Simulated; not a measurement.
# Optical response of a layer of NiSeS (model structure)

Wanted: the polarisability per area and the absorbance of a NiSeS (model structure) sheet. The cell was made here by substitution or stacking, whether or not such a phase is known.

Program: an electronic-structure code. Level of theory: DFT, PBE, plane-wave PAW, default files, scalar-relativistic, independent-particle optical response without local fields. Results are calculated unless marked as measured.

### 1. The starting structure

The cell holds 3 atoms: 1 Se, 1 Ni and 1 S. Cell: a = 3.572 Å, b = 3.572 Å, c = 28.733 Å, α = 90.0°, β = 90.0°, γ = 120.0°. All Pt replaced by Ni in a single layer of PtSeS. Vacuum lies along c. The height across the vacuum is the one that the program set for its solve, not the one typed.

### 2. Relaxation

Spectra hang on bond lengths, so the cell is first brought to its minimum.

This step: DFT, PBE, plane-wave PAW, default files, scalar-relativistic, relaxation.

The input, input.yaml:

```yaml
crystal:
  lattice:
    - [3.57231492, 0.0, 0.0]
    - [-1.78615746, 3.09371547, 0.0]
    - [0.0, 0.0, 18.54275283]
  atoms:
    - { symbol: Se, position: [0.0, 0.0, 0.56651336] }
    - { symbol: Ni, position: [0.33333333, 0.66666667, 0.49656398], spin: 1.0 }
    - { symbol: S, position: [0.66666667, 0.33333333, 0.43348664] }
  periodic: [true, true, false]
magnetization:
  spin_polarized: true
kpoints:
  mp_grid: { grid: [9, 9, 1] }
scf:
  occupations: { method: fermi_dirac, width: 0.05 }
hamiltonian:
  xc: pbe
  pseudopotentials: { kind: paw }
output:
  forces: true
  stress: true
relax:
  f_tol: 0.02
  max_steps: 50
  cell: {}
```

Command:

```console
dft run input.yaml --threads 4 --pin off --max-ram 8192MiB --backend cpu --events-out ev --progress --plain --runs-dir out
```

Numbers of over 12 decimals in the logs are rounded to 6 here.

Log:

```text
Warning: crystal.periodic: the lattice vector that does not repeat stood 0.000° off the slab's normal, 18.543 Å along it as the deck builds it. The run solves the slab on a vector along the normal, 28.733 Å long, with every atom where it was (on the deck's vector they left 16.08 Å outside them, and the widest stretch free of ions among them is 1.30 Å). A fractional position that the run reports is one of the run's ce [...]
crystal.periodic: the lattice vector that does not repeat stood 0.000° off the slab's normal, 18.543 Å along it as the deck builds it. The run solves the slab on a vector along the normal, 28.733 Å long, with every atom where it was (on the deck's vector they left 16.08 Å outside them, and the widest stretch free of ions among them is 1.30 Å). A fractional position that the run reports is one of the run's cell, which [...]
Engine: dft, x86_64-unknown-linux-gnu
Pseudopotentials: kind: paw
Pseudopotential: Se, paw, valence charge 16, recommended cutoff 420 eV (normal), Se.paw
Pseudopotential: Ni, paw, valence charge 18, recommended cutoff 420 eV (normal), Ni.paw
Pseudopotential: S, paw, valence charge 6, recommended cutoff 420 eV (normal), S.paw
Functional definition: PBE
  parameter kappa = 0.804
  parameter beta = 0.066725
  exchange = pbe_x(kappa = kappa, mu = beta*pi^2/3)
  correlation = pbe_c(beta = beta)
Crystal: 3 atoms, lattice volume = 317.553 Å³
Basis set: ecut = 420 eV, 6139 PW (Γ), exchange–correlation on 48×48×400 points (8 copies of the dense FFT grid, shifted against one another)
Bands: 25, of which v1, the nominal top of the filled ones, is band 20 counted from 1 (19 counted from 0)
Symmetry: 6 space group operations
Space group: P3m1 (ITA 156), of the structure as read, at distance tolerance 6.8e-5 Å
Magnetic group: BNS 156.49 (UNI 1279), of the structure as read, at distance tolerance 6.8e-5 Å
k-points: 12 of 81 (time reversal used)
Non-local potential: Se, projectors of the file, l = 0: 2, l = 1: 2, l = 2: 3, l = 3: 1
Non-local potential: Ni, projectors of the file, l = 0: 3, l = 1: 2, l = 2: 3, l = 3: 1
Non-local potential: S, projectors of the file, l = 0: 2, l = 1: 2, l = 2: 2
PAW form: soft (Blöchl's): semilocal exchange-correlation on the pseudo side does not see the compensation charge
PAW one-centre angular grid: Se, 590 points (default); XC on 64 Gauss nodes
PAW one-centre angular grid: Ni, 590 points (default); XC on 64 Gauss nodes
PAW one-centre angular grid: S, 110 points (default); XC on 64 Gauss nodes
Initial density: superposition of atomic densities (neutral atoms: chi_scale 0, normalization atom)
Starting moments: Σ|m| = 1 μB on 1 of 3 sites
Initial wavefunctions: pseudopotential atomic-orbital guess
Functional: x = pbe(κ = 0.804, μ = 0.219515), c = pbe(β = 0.066725)
SCF iter   1: F=—  HF=-12210.214688 eV  |F-HF|=—  |Δ(HF+E_count)|=         —  Δρ=1.68e-2 (↑1.64e-2 ↓1.68e-2)  dr2=1.43e0  dr2_m=4.73e-1  M=0.066 μB ∫|m|=0.889 μB  β_m=0.30  ethr=3.10e-3  ⟨swp⟩=12.4  Hψ=4119  notcnv=0
Mixer restart at iter 1: flushing history
preconditioner: auto → LDOS  [metal: Δε(μ)=0.109 eV  Ē_g=8.720 eV  σ=0.050 eV  W_gap=0.45  n_scr=16 (ndim 8)  ℏωp=9.8 eV  f_vac=0.782  D(μ)=1.01/eV (n_scr^D=6)]
spin=Collinear: LDOS preconditioning applied to the charge; magnetization (m = ρ↑ − ρ↓) channel mixes plain (no charge-response kernel on spin).
SCF iter   2: F=—  HF=-12210.617119 eV  |F-HF|=—  |Δ(HF+E_count)|=   4.02e-1  Δρ=1.31e-2 (↑1.30e-2 ↓1.31e-2)  dr2=2.44e-1  dr2_m=3.47e-1  M=0.019 μB ∫|m|=0.796 μB  β_m=0.63  ethr=3.10e-3  ⟨swp⟩=2.5  Hψ=918  notcnv=0  defer=4
preconditioner: auto → none  [insulator: Δε(μ)=0.253 eV  Ē_g=8.641 eV  σ=0.050 eV  W_gap=0.84  n_scr=16 (ndim 8)  ℏωp=9.8 eV  f_vac=0.783  D(μ)=0.36/eV (n_scr^D=4)  ε∞_Penn≈2.3]
SCF iter   3: F=—  HF=-12211.631088 eV  |F-HF|=—  |Δ(HF+E_count)|=         —  Δρ=1.61e-2 (↑7.81e-3 ↓1.61e-2)  dr2=6.18e0  dr2_m=2.81e-1  M=-0.000 μB ∫|m|=0.229 μB  β_m=0.63  ethr=6.09e-4  ⟨swp⟩=6.2  Hψ=2358  notcnv=0  defer=1
SCF iter   4: F=—  HF=-12211.866958 eV  |F-HF|=—  |Δ(HF+E_count)|=   2.36e-1  Δρ=2.10e-2 (↑1.94e-2 ↓2.10e-2)  dr2=5.69e0  dr2_m=1.16e-2  M=-0.000 μB ∫|m|=0.107 μB  β_m=0.46  ethr=6.09e-4  ⟨swp⟩=6.6  Hψ=2490  notcnv=0  defer=3
SCF iter   5: F=—  HF=-12211.484183 eV  |F-HF|=—  |Δ(HF+E_count)|=   3.83e-1  Δρ=5.90e-3 (↑4.37e-3 ↓5.90e-3)  dr2=8.28e-1  dr2_m=5.80e-3  M=-0.001 μB ∫|m|=0.099 μB  β_m=0.37  ethr=6.09e-4  ⟨swp⟩=5.0  Hψ=1938  notcnv=0  defer=2
SCF iter   6: F=—  HF=-12211.393194 eV  |F-HF|=—  |Δ(HF+E_count)|=   9.10e-2  Δρ=2.81e-3 (↑1.44e-3 ↓2.81e-3)  dr2=1.45e-2  dr2_m=1.03e-2  M=-0.000 μB ∫|m|=0.089 μB  β_m=0.44  ethr=6.09e-4  ⟨swp⟩=4.2  Hψ=1296  notcnv=0
SCF iter   7: F=—  HF=-12211.393990 eV  |F-HF|=—  |Δ(HF+E_count)|=   7.96e-4  Δρ=1.23e-3 (↑7.87e-4 ↓1.23e-3)  dr2=2.73e-3  dr2_m=2.74e-3  M=-0.000 μB ∫|m|=0.042 μB  β_m=0.43  ethr=3.63e-5  ⟨swp⟩=3.4  Hψ=1302  notcnv=0
SCF iter   8: F=—  HF=-12211.394396 eV  |F-HF|=—  |Δ(HF+E_count)|=   4.06e-4  Δρ=5.06e-4 (↑4.87e-4 ↓5.06e-4)  dr2=1.76e-4  dr2_m=6.88e-4  M=0.000 μB ∫|m|=0.019 μB  β_m=0.56  ethr=6.83e-6  ⟨swp⟩=2.7  Hψ=1018  notcnv=0
SCF iter   9: F=—  HF=-12211.394334 eV  |F-HF|=—  |Δ(HF+E_count)|=   6.25e-5  Δρ=1.92e-4 (↑1.31e-4 ↓1.92e-4)  dr2=4.76e-4  dr2_m=1.21e-5  M=0.000 μB ∫|m|=0.004 μB  β_m=0.50  ethr=4.39e-7  ⟨swp⟩=3.3  Hψ=1393  notcnv=0
SCF iter  10: F=—  HF=-12211.394462 eV  |F-HF|=—  |Δ(HF+E_count)|=   1.29e-4  Δρ=1.26e-4 (↑1.16e-4 ↓1.26e-4)  dr2=1.58e-4  dr2_m=2.97e-6  M=0.000 μB ∫|m|=0.003 μB  β_m=0.71  ethr=4.39e-7  ⟨swp⟩=2.1  Hψ=847  notcnv=0
SCF iter  11: F=—  HF=-12211.394545 eV  |F-HF|=—  |Δ(HF+E_count)|=   8.28e-5  Δρ=2.71e-5 (↑2.71e-5 ↓2.14e-5)  dr2=4.13e-6  dr2_m=1.10e-7  M=0.000 μB ∫|m|=0.001 μB  β_m=0.63  ethr=3.94e-7  ⟨swp⟩=2.7  Hψ=971  notcnv=0  defer=1
SCF iter  12: F=—  HF=-12211.394545 eV  |F-HF|=—  |Δ(HF+E_count)|=   4.61e-7  Δρ=1.01e-5 (↑1.01e-5 ↓5.28e-6)  dr2=4.26e-7  dr2_m=6.88e-8  M=-0.000 μB ∫|m|=0.000 μB  β_m=0.75  ethr=1.03e-8  ⟨swp⟩=3.1  Hψ=1292  notcnv=0  defer=1
SCF iter  13: F=—  HF=-12211.394545 eV  |F-HF|=—  |Δ(HF+E_count)|=   3.44e-7  Δρ=4.08e-6 (↑4.08e-6 ↓3.30e-6)  dr2=1.20e-7  dr2_m=4.67e-9  M=-0.000 μB ∫|m|=0.000 μB  β_m=0.71  ethr=1.06e-9  ⟨swp⟩=3.1  Hψ=1085  notcnv=0  defer=1
SCF iter  14: F=—  HF=-12211.394545 eV  |F-HF|=—  |Δ(HF+E_count)|=   1.10e-8  Δρ=8.83e-7 (↑8.83e-7 ↓8.36e-7)  dr2=7.82e-9  dr2_m=3.90e-10  M=-0.000 μB ∫|m|=0.000 μB  β_m=0.82  ethr=3.01e-10  ⟨swp⟩=2.9  Hψ=1169  notcnv=0  defer=1
[...]
SCF 3 converged in 11 iterations: F = -12211.546830 eV  dr2 = 3.44e-8
relax step   3: F+E_penalty+E_count = -12211.54682953 eV  Δ(F+E_penalty+E_count) = -2.617e-2 eV  max|allowed force component| = 9.147e-2 eV/Å  Δτ_max = 0.0165 Å  P = +0.400 N/m  Ω = 293.446 Å³  energy of the carried Pulay correction = +4.692e-4 eV  fix = [c, alpha, beta]  reactions: c +0.000 N/m  (11 SCF iters, dr2 threshold 3.00e-7 eV, accepted)
[...]
relax step   4: F+E_penalty+E_count = -12211.54764483 eV  Δ(F+E_penalty+E_count) = -8.153e-4 eV  max|allowed force component| = 8.264e-3 eV/Å  Δτ_max = 0.0051 Å  P = -0.032 N/m  Ω = 294.710 Å³  energy of the carried Pulay correction = +4.437e-4 eV  fix = [c, alpha, beta]  reactions: c -0.000 N/m  (10 SCF iters, dr2 threshold 3.00e-7 eV, accepted)
Initial wavefunctions: pseudopotential atomic-orbital guess (no wavefunctions were taken with the density)
iter 1 solved again at ethr=1.86e-6 eV; its pass at ethr=3.10e-3 eV (dr2=7.46e-4 eV) is discarded
SCF iter   1: F=—  HF=-12211.547154 eV  |F-HF|=—  |Δ(HF+E_count)|=         —  Δρ=3.49e-5 (↑3.49e-5 ↓3.47e-5)  dr2=1.19e-5  dr2_m=2.82e-11  M=-0.000 μB ∫|m|=0.000 μB  β_m=0.65  ethr=1.86e-6  ⟨swp⟩=4.8  Hψ=6202  notcnv=0
preconditioner: auto → none  [insulator: Δε(μ)=0.352 eV  Ē_g=8.998 eV  σ=0.050 eV  W_gap=0.93  n_scr=16 (ndim 8)  ℏωp=10.1 eV  f_vac=0.787  D(μ)=0.13/eV (n_scr^D=2)  ε∞_Penn≈2.3]
SCF iter   2: F=—  HF=-12211.547062 eV  |F-HF|=—  |Δ(HF+E_count)|=   9.19e-5  Δρ=4.11e-5 (↑4.10e-5 ↓4.11e-5)  dr2=2.43e-5  dr2_m=8.87e-12  M=-0.000 μB ∫|m|=0.000 μB  β_m=0.30  ethr=2.96e-8  ⟨swp⟩=3.3  Hψ=1346  notcnv=0
SCF iter   3: F=—  HF=-12211.547063 eV  |F-HF|=—  |Δ(HF+E_count)|=   1.01e-6  Δρ=1.70e-5 (↑1.70e-5 ↓1.69e-5)  dr2=1.52e-5  dr2_m=9.32e-12  M=-0.000 μB ∫|m|=0.000 μB  β_m=0.25  ethr=2.96e-8  ⟨swp⟩=2.8  Hψ=1148  notcnv=0
SCF iter   4: F=—  HF=-12211.547063 eV  |F-HF|=—  |Δ(HF+E_count)|=   3.11e-7  Δρ=1.23e-5 (↑1.23e-5 ↓1.22e-5)  dr2=5.95e-6  dr2_m=6.64e-12  M=-0.000 μB ∫|m|=0.000 μB  β_m=0.21  ethr=2.96e-8  ⟨swp⟩=1.8  Hψ=654  notcnv=0
SCF iter   5: F=—  HF=-12211.547063 eV  |F-HF|=—  |Δ(HF+E_count)|=   1.01e-7  Δρ=5.35e-6 (↑5.35e-6 ↓5.34e-6)  dr2=1.45e-6  dr2_m=4.19e-12  M=-0.000 μB ∫|m|=0.000 μB  β_m=0.33  ethr=1.49e-8  ⟨swp⟩=1.5  Hψ=682  notcnv=0
SCF iter   6: F=—  HF=-12211.547063 eV  |F-HF|=—  |Δ(HF+E_count)|=   6.83e-7  Δρ=2.93e-6 (↑2.89e-6 ↓2.93e-6)  dr2=1.79e-7  dr2_m=2.06e-12  M=-0.000 μB ∫|m|=0.000 μB  β_m=0.54  ethr=3.64e-9  ⟨swp⟩=1.8  Hψ=724  notcnv=0
SCF iter   7: F=—  HF=-12211.547064 eV  |F-HF|=—  |Δ(HF+E_count)|=   8.51e-7  Δρ=1.23e-6 (↑1.21e-6 ↓1.23e-6)  dr2=2.07e-8  dr2_m=7.08e-13  M=-0.000 μB ∫|m|=0.000 μB  β_m=0.77  ethr=4.47e-10  ⟨swp⟩=2.8  Hψ=1210  notcnv=0
SCF iter   8: F=—  HF=-12211.547065 eV  |F-HF|=—  |Δ(HF+E_count)|=   2.89e-7  Δρ=2.46e-6 (↑2.46e-6 ↓2.46e-6)  dr2=5.48e-8  dr2_m=5.30e-14  M=0.000 μB ∫|m|=0.000 μB  β_m=0.60  ethr=5.16e-11  ⟨swp⟩=3.6  Hψ=1367  notcnv=0  recentre
SCF iter   9: F=—  HF=-12211.547065 eV  |F-HF|=—  |Δ(HF+E_count)|=   2.60e-8  Δρ=7.61e-7 (↑7.61e-7 ↓7.54e-7)  dr2=6.69e-9  dr2_m=4.54e-14  M=0.000 μB ∫|m|=0.000 μB  β_m=0.73  ethr=5.16e-11  ⟨swp⟩=2.0  Hψ=1062  notcnv=0
SCF iter  10: F=—  HF=-12211.547065 eV  |F-HF|=—  |Δ(HF+E_count)|=   9.13e-9  Δρ=1.02e-7 (↑9.82e-8 ↓1.02e-7)  dr2=1.39e-10  dr2_m=1.90e-14  M=0.000 μB ∫|m|=0.000 μB  β_m=0.70  ethr=1.67e-11  ⟨swp⟩=3.0  Hψ=1336  notcnv=0
SCF iter  11: F=—  HF=-12211.547065 eV  |F-HF|=—  |Δ(HF+E_count)|=  1.00e-10  Δρ=2.20e-8 (↑2.08e-8 ↓2.20e-8)  dr2=7.53e-12  dr2_m=2.84e-15  M=0.000 μB ∫|m|=0.000 μB  β_m=0.65  ethr=1.00e-12  ⟨swp⟩=3.0  Hψ=1125  notcnv=0
SCF iter  12: F=—  HF=-12211.547065 eV  |F-HF|=—  |Δ(HF+E_count)|=  7.28e-12  Δρ=1.18e-8 (↑1.18e-8 ↓1.17e-8)  dr2=4.36e-12  dr2_m=1.31e-15  M=0.000 μB ∫|m|=0.000 μB  β_m=0.61  ethr=1.00e-12  ⟨swp⟩=1.7  Hψ=679  notcnv=0
SCF iter  13: F=-12211.547065 eV  HF=-12211.547065 eV  |F-HF|=1.18e-10  |Δ(HF+E_count)|=  3.09e-11  Δρ=9.19e-9 (↑7.82e-9 ↓9.19e-9)  dr2=6.73e-13  dr2_m=1.59e-15  M=-0.000 μB ∫|m|=0.000 μB  ethr=1.00e-12  ⟨swp⟩=6.5  Hψ=3181  notcnv=0
the starting moments were not kept: the SCF closed with an absolute magnetisation of 4.5e-8 μB, where they sum to 1 μB in size (1 site). That is at most 0.1 of that sum. Measured as dr2_m measures the in/out step, that magnetisation stands 1.5e-15 eV from none, at or under the dr2_threshold of 1.9e-11 eV: it is no larger than a step whose dr2_m would equal this threshold.
SCF 5 converged in 13 iterations: F = -12211.547065 eV  dr2 = 6.73e-13
relax step   5: F+E_penalty+E_count = -12211.54706467 eV  Δ(F+E_penalty+E_count) = +5.802e-4 eV  max|allowed force component| = 8.084e-3 eV/Å  Δτ_max = 0.0000 Å  P = -0.026 N/m  Ω = 294.710 Å³  fix = [c, alpha, beta]  reactions: c -0.000 N/m  stress off target by 2.60e-2 N/m on what of the cell is left free  SCF on the basis re-selected at this cell (its energy is not comparable with the rows above)  (13 SCF iters)
basis re-selected at this cell: Δ(F+E_penalty+E_count) = +5.802e-4 eV, ΔP = +0.006 N/m vs the last step (what re-selecting the basis moved, of the pressure what is left beyond the Pulay correction that the steps carried, after the strain that the cell walked since its last selection, with what the two solves' SCF thresholds leave and, on support functions, any second-order correction that the steps lacked; it is no m [...]
SCF converged after 13 iterations
Magnetization: -0.0000 μB (20.0000 up, 20.0000 down)
Absolute magnetization: 0.0000 μB (∫|ρ↑−ρ↓|, with the PAW one-centre terms)
Spin contamination: 0.0000 ħ² per cell (⟨S²⟩ above its minimum at these occupations)
Per-site moments (μB) at R_I (Å): [(8.186060467381606e-9, 0.976671), (-2.1515789957965465e-8, 0.942522), (6.576358693095813e-9, 0.942522)]
Free energy (F): -12211.547065 eV
Harris-Foulkes:  -12211.547065 eV  (|F-HF|=1.18e-10)
Internal energy: -12211.545422 eV  (E = F + TS)
E sigma→0 (E₀):  -12211.546243 eV
Entropy (-TS):   -0.001643 eV (-0.548 meV/atom)
Fermi energy:    -5.250339 eV
--- Per-component energies (eV) ---
  E_band       = -1394.241258
  E_kinetic    = 505.428069
  E_local      = -92441.755457  (includes V_loc(G=0)·N_el)
  E_nonlocal   = 65.703389
  E_hartree    = 45538.600346
  E_xc         = -285.429511
  E_vxc        = -294.053560  (∫ρ·V_xc dr)
  E_paw        = -4138.840055  (= ΣΔE_a)
  E_vpaw       = -306.764416  (= ΣTr[D̂ρ^β])
  E_aug_tail   = -0.000074  (compensation charges beyond the density's cutoff)
  E_ewald      = 38544.747871
  E_smearing   = -0.001643  (= −TS)
  E_closure    = -0.000000  (closes the sum)
  Σ components = -12211.547065   (vs F -12211.547065, Δ=0.00e0)
--- Forces (eV/Å), atoms counted from 1 ---
  atom   1  Se     0.00000000     0.00000000    -0.00808377
  atom   2  Ni     0.00000000    -0.00000000     0.00119476
  atom   3  S      0.00000000     0.00000000     0.00688984
  max |Σ_I F_I| component: 8.28e-7 eV/Å
--- 2D stress c σ (N/m, compression-positive) ---
       -0.025979      -0.000000      -0.000000
       -0.000000      -0.025979      -0.000000
       -0.000000      -0.000000      -0.000000
  P = ½ c Tr σ = -0.0260 N/m
--- Relaxed structure (4 steps of the walk, 4 accepted, 1 SCFs on fresh bases) ---
  F+E_penalty+E_count = -12211.54706467 eV   max|allowed force component| = 8.084e-3 eV/Å   (the final SCF, on the basis selected at the relaxed cell)
  cell:  # Å, volume = 294.7104 Å³
    - [3.441432, -9.68728910189999e-18, 0]
    - [-1.720716, 2.980367, 0]
    - [0, 0, 28.733363]
  atoms:
    - { symbol: Se, position: [0, 0, 0.364896] }
    - { symbol: Ni, position: [0.333333, 0.666667, 0.320081] }
    - { symbol: S, position: [0.666667, 0.333333, 0.280814] }
```

Elapsed: 19 s, on 4 threads of AMD EPYC 9R14 (Zen 4), shared host; peak memory 0.75 GiB; 70 s of CPU time.

With the open boundary the program solves in a cell lengthened to 28.7 Å along the normal; volumes below are of that cell.

Step by step:

```csv
step,energy less that of the first step (eV),largest force component (eV/Å),volume (Å³)
1,0.0000,0.8416,317.55
2,-0.1261,0.2523,306.31
3,-0.1523,0.0915,293.45
4,-0.1531,0.0083,294.71
5*,-0.1525,0.0081,294.71
```

Relaxation steps marked * repeat the geometry before them on a plane-wave basis chosen anew for their cell, so energy and pressure can jump there.

The run keeps the 6 symmetry operations that it works with, so distortions that break them were not tested.

```csv
cell as run,before,after,change
a (Å),3.572,3.441,-3.7 %
b (Å),3.572,3.441,-3.7 %
```

The atoms that moved most (Å, along periodic axes as changes of fractional coordinates times the final cell, across vacuum about the mean position):

```csv
atom,dx,dy,dz,length
S3,0.000,0.000,0.031,0.031
Se1,0.000,0.000,-0.020,0.020
Ni2,0.000,0.000,-0.011,0.011
```

The relaxed structure:

```xyz
3
Lattice="3.4414 0.0000 0.0000 -1.7207 2.9804 0.0000 0.0000 0.0000 28.7334" Properties=species:S:1:pos:R:3
Se    0.0000    0.0000   10.4847
Ni    0.0000    1.9869    9.1970
S     1.7207    0.9935    8.0687
```

The relaxation ends with a largest force component of 0.0081 eV/Å. No moment survives the cycle: this start ends non-magnetic.

(Continued in part 2 of 2.)

[Logs are printed without paths, hosts, clocks, repeated set-up lines and the standing remarks that a program may print on its own settings, such as how far it seeks lower states.]

[Hosts, paths, dates, database ids (printed as entryN), source tags and the programs' standing remarks are cut or masked in the printed files.]
